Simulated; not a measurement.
# O_i (8-fold void) (−2) in a 81-atom cell of Li2O (Fm-3m), part 2 of 2

How does the lattice of Li2O (Fm-3m) respond to O_i (8-fold void) at charge −2, and which states lie at the filling edge? The model is a cell of 81 host atoms with 1 O put in.

Plane-wave PAW DFT, PBEsol; relaxation and single points of a defect supercell at fixed charge in a uniform background.

So far: The structure; Relaxation, PBEsol.

**3. Single point on the relaxed structure**

Level of this step: plane-wave PAW DFT, PBEsol; single point of a charged defect supercell on the structure relaxed with PBEsol; PAW set soft_1.

The relaxed structure is kept and the sampling changed to a 2×2×2 shifted mesh. This run also reports how far each state near the gap is spread.

The sampling is now a 2×2×2 shifted mesh.

The input, qm2.point/input.yaml:

```yaml
crystal:
  checkpoint: "../qm2.relax.run"
  host: checkpoint
total_charge: -2
basis:
  ecutwfc: 420
  xc_grid: 2
hamiltonian:
  xc: pbesol
  pseudopotentials: { kind: paw, paw: { folder: soft_1 }, xc_functional: pbe }
kpoints:
  mp_grid: { grid: [2, 2, 2], shift: [0.5, 0.5, 0.5] }
scf:
  occupations: { method: fermi_dirac, width: 0.01 }
  max_iter: 60
output:
  forces: true
  eigenvalues: true
  charged_corrections:
    epsilon: 2.94
    static_epsilon: 7.44
    defect_position: [0.166667, 0.833333, 0.833333]
  eigenstates: { localisation: true }
  populations: true
checkpoint:
  read: "../qm2.relax.run"
  write: "../qm2.point.run"
  compress: false
  write_wavefunctions: false
  write_every: 100000
```

Started as:

```bash
> dft run input.yaml --threads 4 --pin off --max-ram 7536MiB --backend cpu --events-out ev --progress --plain --runs-dir out
```

Numbers of over 12 decimals in the logs are rounded to 6 here.

What it wrote:

```text
[...]
crystal.checkpoint: the structure is that of <dir>, a `relax` run, at its step 5: its result, under pbesol at a charge of -2 e; 82 atoms read, 0 with a starting moment; crystal.structure_sha256 for this input is
[...]
Crystal: 82 atoms, lattice volume = 647.690 Å³
Basis set: ecut = 420 eV, 12627 PW (Γ), exchange–correlation on 144×144×144 points (8 copies of the dense FFT grid, shifted against one another)
Bands: 248, of which v1, the nominal top of the filled ones, is band 166 counted from 1 (165 counted from 0)
Symmetry: 1 space group operations
[...]
k-points: 4 of 8 (time reversal used)
[...]
SCF iter   6: F=-26734.270004 eV  HF=-26734.270004 eV  |F-HF|=1.44e-8  |Δ(HF+E_count)|=   4.65e-8  Δρ=1.85e-6  dr2=2.31e-8  ethr=3.01e-11  ⟨swp⟩=18.0  Hψ=5451  notcnv=0
SCF 1 converged in 6 iterations: F = -26734.270004 eV  dr2 = 2.31e-8
[...]
SCF converged after 6 iterations
Free energy (F): -26734.270004 eV
[...]
Internal energy: -26734.270004 eV  (E = F + TS)
E sigma→0 (E₀):  -26734.270004 eV
Fermi energy:    6.513623 eV
[...]
--- Forces (eV/Å), atoms counted from 1 ---
  atom   1  Li    -0.00252872     0.01330642     0.01272716
  atom   2  Li    -0.02183750    -0.01763935    -0.01892868
  [... 5 atoms left out ...]
  atom   8  Li    -0.01034992     0.00474172    -0.01947493
  [... 7 atoms left out ...]
  atom  16  Li     0.01576198    -0.00419074     0.01851706
  [... 3 atoms left out ...]
  atom  20  Li    -0.01272283    -0.01808202     0.00610344
  atom  21  O      0.00028682    -0.00777408     0.01134730
  atom  22  Li     0.01274224     0.01690194    -0.00475143
  [... 2 atoms left out ...]
  atom  25  Li    -0.01787902    -0.01118752    -0.01156082
  atom  26  Li     0.01217165     0.01238713     0.01149832
  [... 26 atoms left out ...]
  atom  53  Li     0.01531511    -0.01820169    -0.01766780
  [... 25 atoms left out ...]
  atom  79  Li    -0.01422051     0.01769947     0.01441482
  [... 2 atoms left out ...]
  atom  82  O     -0.00469612     0.01732744    -0.00909685
  max |Σ_I F_I| component: 9.18e-7 eV/Å
--- Charged-cell corrections in eV (Makov–Payne, q = -2.000 e, ε = 2.940 of the electrons, 7.440 with the ions) ---
[...]
E_corr1          = +3.270030  (monopole, q²α_M/2εL)
  F Makov-Payne    = n/a  (the rows are of the electrons' constant alone; dft place-levels tells what screens the charge)
[...]
--- Band table (eV) ---
[...]
[... further k-points left out ...]
--- Löwdin populations: 82 sites ---
  site symbol       q [e]
     0     Li      2.2860
     1     Li      2.2855
  [... 5 atoms left out ...]
     7     Li      2.2829
  [... 7 atoms left out ...]
    15     Li      2.2829
  [... 3 atoms left out ...]
    19     Li      2.2829
    20      O      7.2891
    21     Li      2.2829
  [... 2 atoms left out ...]
    24     Li      2.2829
    25     Li      2.2829
  [... 26 atoms left out ...]
    52     Li      2.2829
  [... 25 atoms left out ...]
    78     Li      2.2829
  [... 2 atoms left out ...]
    81      O      7.4206
  spilling = 0.013769 (of n_electrons = 332.000000)
```

The job ended after 49 s (4 threads of Arm Neoverse V2, shared host; peak memory 3.1 GiB; 3 min of CPU time).

Reading the cycles: dr2 is the Hartree energy of the density residual (eV), the measure of convergence; HF is the Harris–Foulkes estimate of the energy, which meets the free energy F at convergence.

Under PBEsol at a 2×2×2 shifted mesh the largest force component on this structure is 0.03 eV/Å.

From eigenstates.tsv, first k-point; energies on the run's zero. The participation number counts the atoms that a state is spread over, of 82; bands count from 0.

```
spin  band  energy (eV)  occupation  participation  largest share on  share
both   160        2.898        2.00           19.1                O9   0.09
both   161        3.053        2.00           26.4                O9   0.07
both   162        3.054        2.00           26.4                O3   0.07
both   163        4.687        2.00            3.5               O82   0.52
both   164        4.723        2.00            3.6               O82   0.51
both   165        4.724        2.00            3.6               O82   0.51
both   166        8.428        0.00           72.7              Li29   0.02
both   167        8.632        0.00           75.7              Li52   0.02
both   168        8.632        0.00           75.8              Li19   0.02
both   169        8.744        0.00           72.7              Li68   0.02
both   170        9.138        0.00           77.2              Li31   0.02
```

Under PBEsol at the first k-point of a 2×2×2 shifted mesh, the highest filled state is spread over 4 of 82 atoms, and the lowest empty one, 3.70 eV above it, is spread over 73 of 82 atoms.

Löwdin populations of the atoms near the centre, and their excess over far atoms of the same element, which can also hold differences between inequivalent host sites (the log counts sites from 0):

```
atom  distance from the centre (Å)  electrons  excess
 O82                          0.00      7.421   0.141
Li20                          1.85      2.283  -0.003
Li79                          1.85      2.283  -0.003
Li16                          1.85      2.283  -0.003
 Li8                          1.85      2.283  -0.003
Li22                          1.85      2.283  -0.003
Li26                          1.85      2.283  -0.003
Li53                          1.85      2.283  -0.003
```

From the caveats of place-levels on the PBEsol run of this state at a 2×2×2 shifted mesh, each cut to its opening words:

- charge −2: it parts from the run at its places by a charge that spreads by about 1.7 Å along one vector (1.4 Å or more is wide), by its potential at epsilon 2.94, taken [...]

**4. Outcome**

- charge: −2
- total moment: none, the run has no spin polarisation
- energy gained in the first finished relaxation of this state as set up: 5.39 eV, from the start as set up
- largest displacement from the places given at the start: 0.26 Å
- neighbours of O82: Li 1.85, Li 1.85, Li 1.85, Li 1.85, Li 1.85, Li 1.85, Li 1.85, Li 1.85 Å
- highest filled state at the first k-point: spread over 4 of 82 atoms
- lowest empty state at the first k-point: 3.70 eV above it, spread over 73 of 82 atoms

In words: At charge −2 the cell relaxes by 5.39 eV from its start (a figure that depends in part on that start) in its first finished relaxation; after the last one (PBEsol) atoms stand up to 0.26 Å from the places given at the start; at the first k-point the highest filled state is spread over 4 of 82 atoms and the lowest empty one lies 3.70 eV above it. place-levels (PBEsol) holds charge −2 at 0 μB (lowest) and 2 μB (3.53 eV over the lowest), and puts (−1/−2) at 2.51 eV above the valence top, with a gap of 4.88 eV. The energy fell by 5.386 eV from the randomly displaced start; against the sites as typed, O36 ends farthest off, by 0.26 Å, once the mean shift is taken out. Against a neutral run at the same places, place-levels reads the difference in charge as wide (1.73 Å where it is widest against the cell, wide from 1.37 Å); the carrier so read can be that of either run. Limits: PBEsol makes the gap too small and tends to spread out bound carriers.

[Logs are printed without paths, hosts, clocks, repeated set-up lines and the standing remarks that a program may print on its own settings, such as how far it seeks lower states.]

[Hosts, paths, dates, database ids (printed as entryN), source tags and the programs' standing remarks are cut or masked in the printed files.]

[A defect's name tells the site on which it was built; relaxed atoms can leave that site.]

[For some hosts the program warned that the k-mesh of the response run may be too coarse for force constants and the static dielectric constant; such warnings are not shown here.]
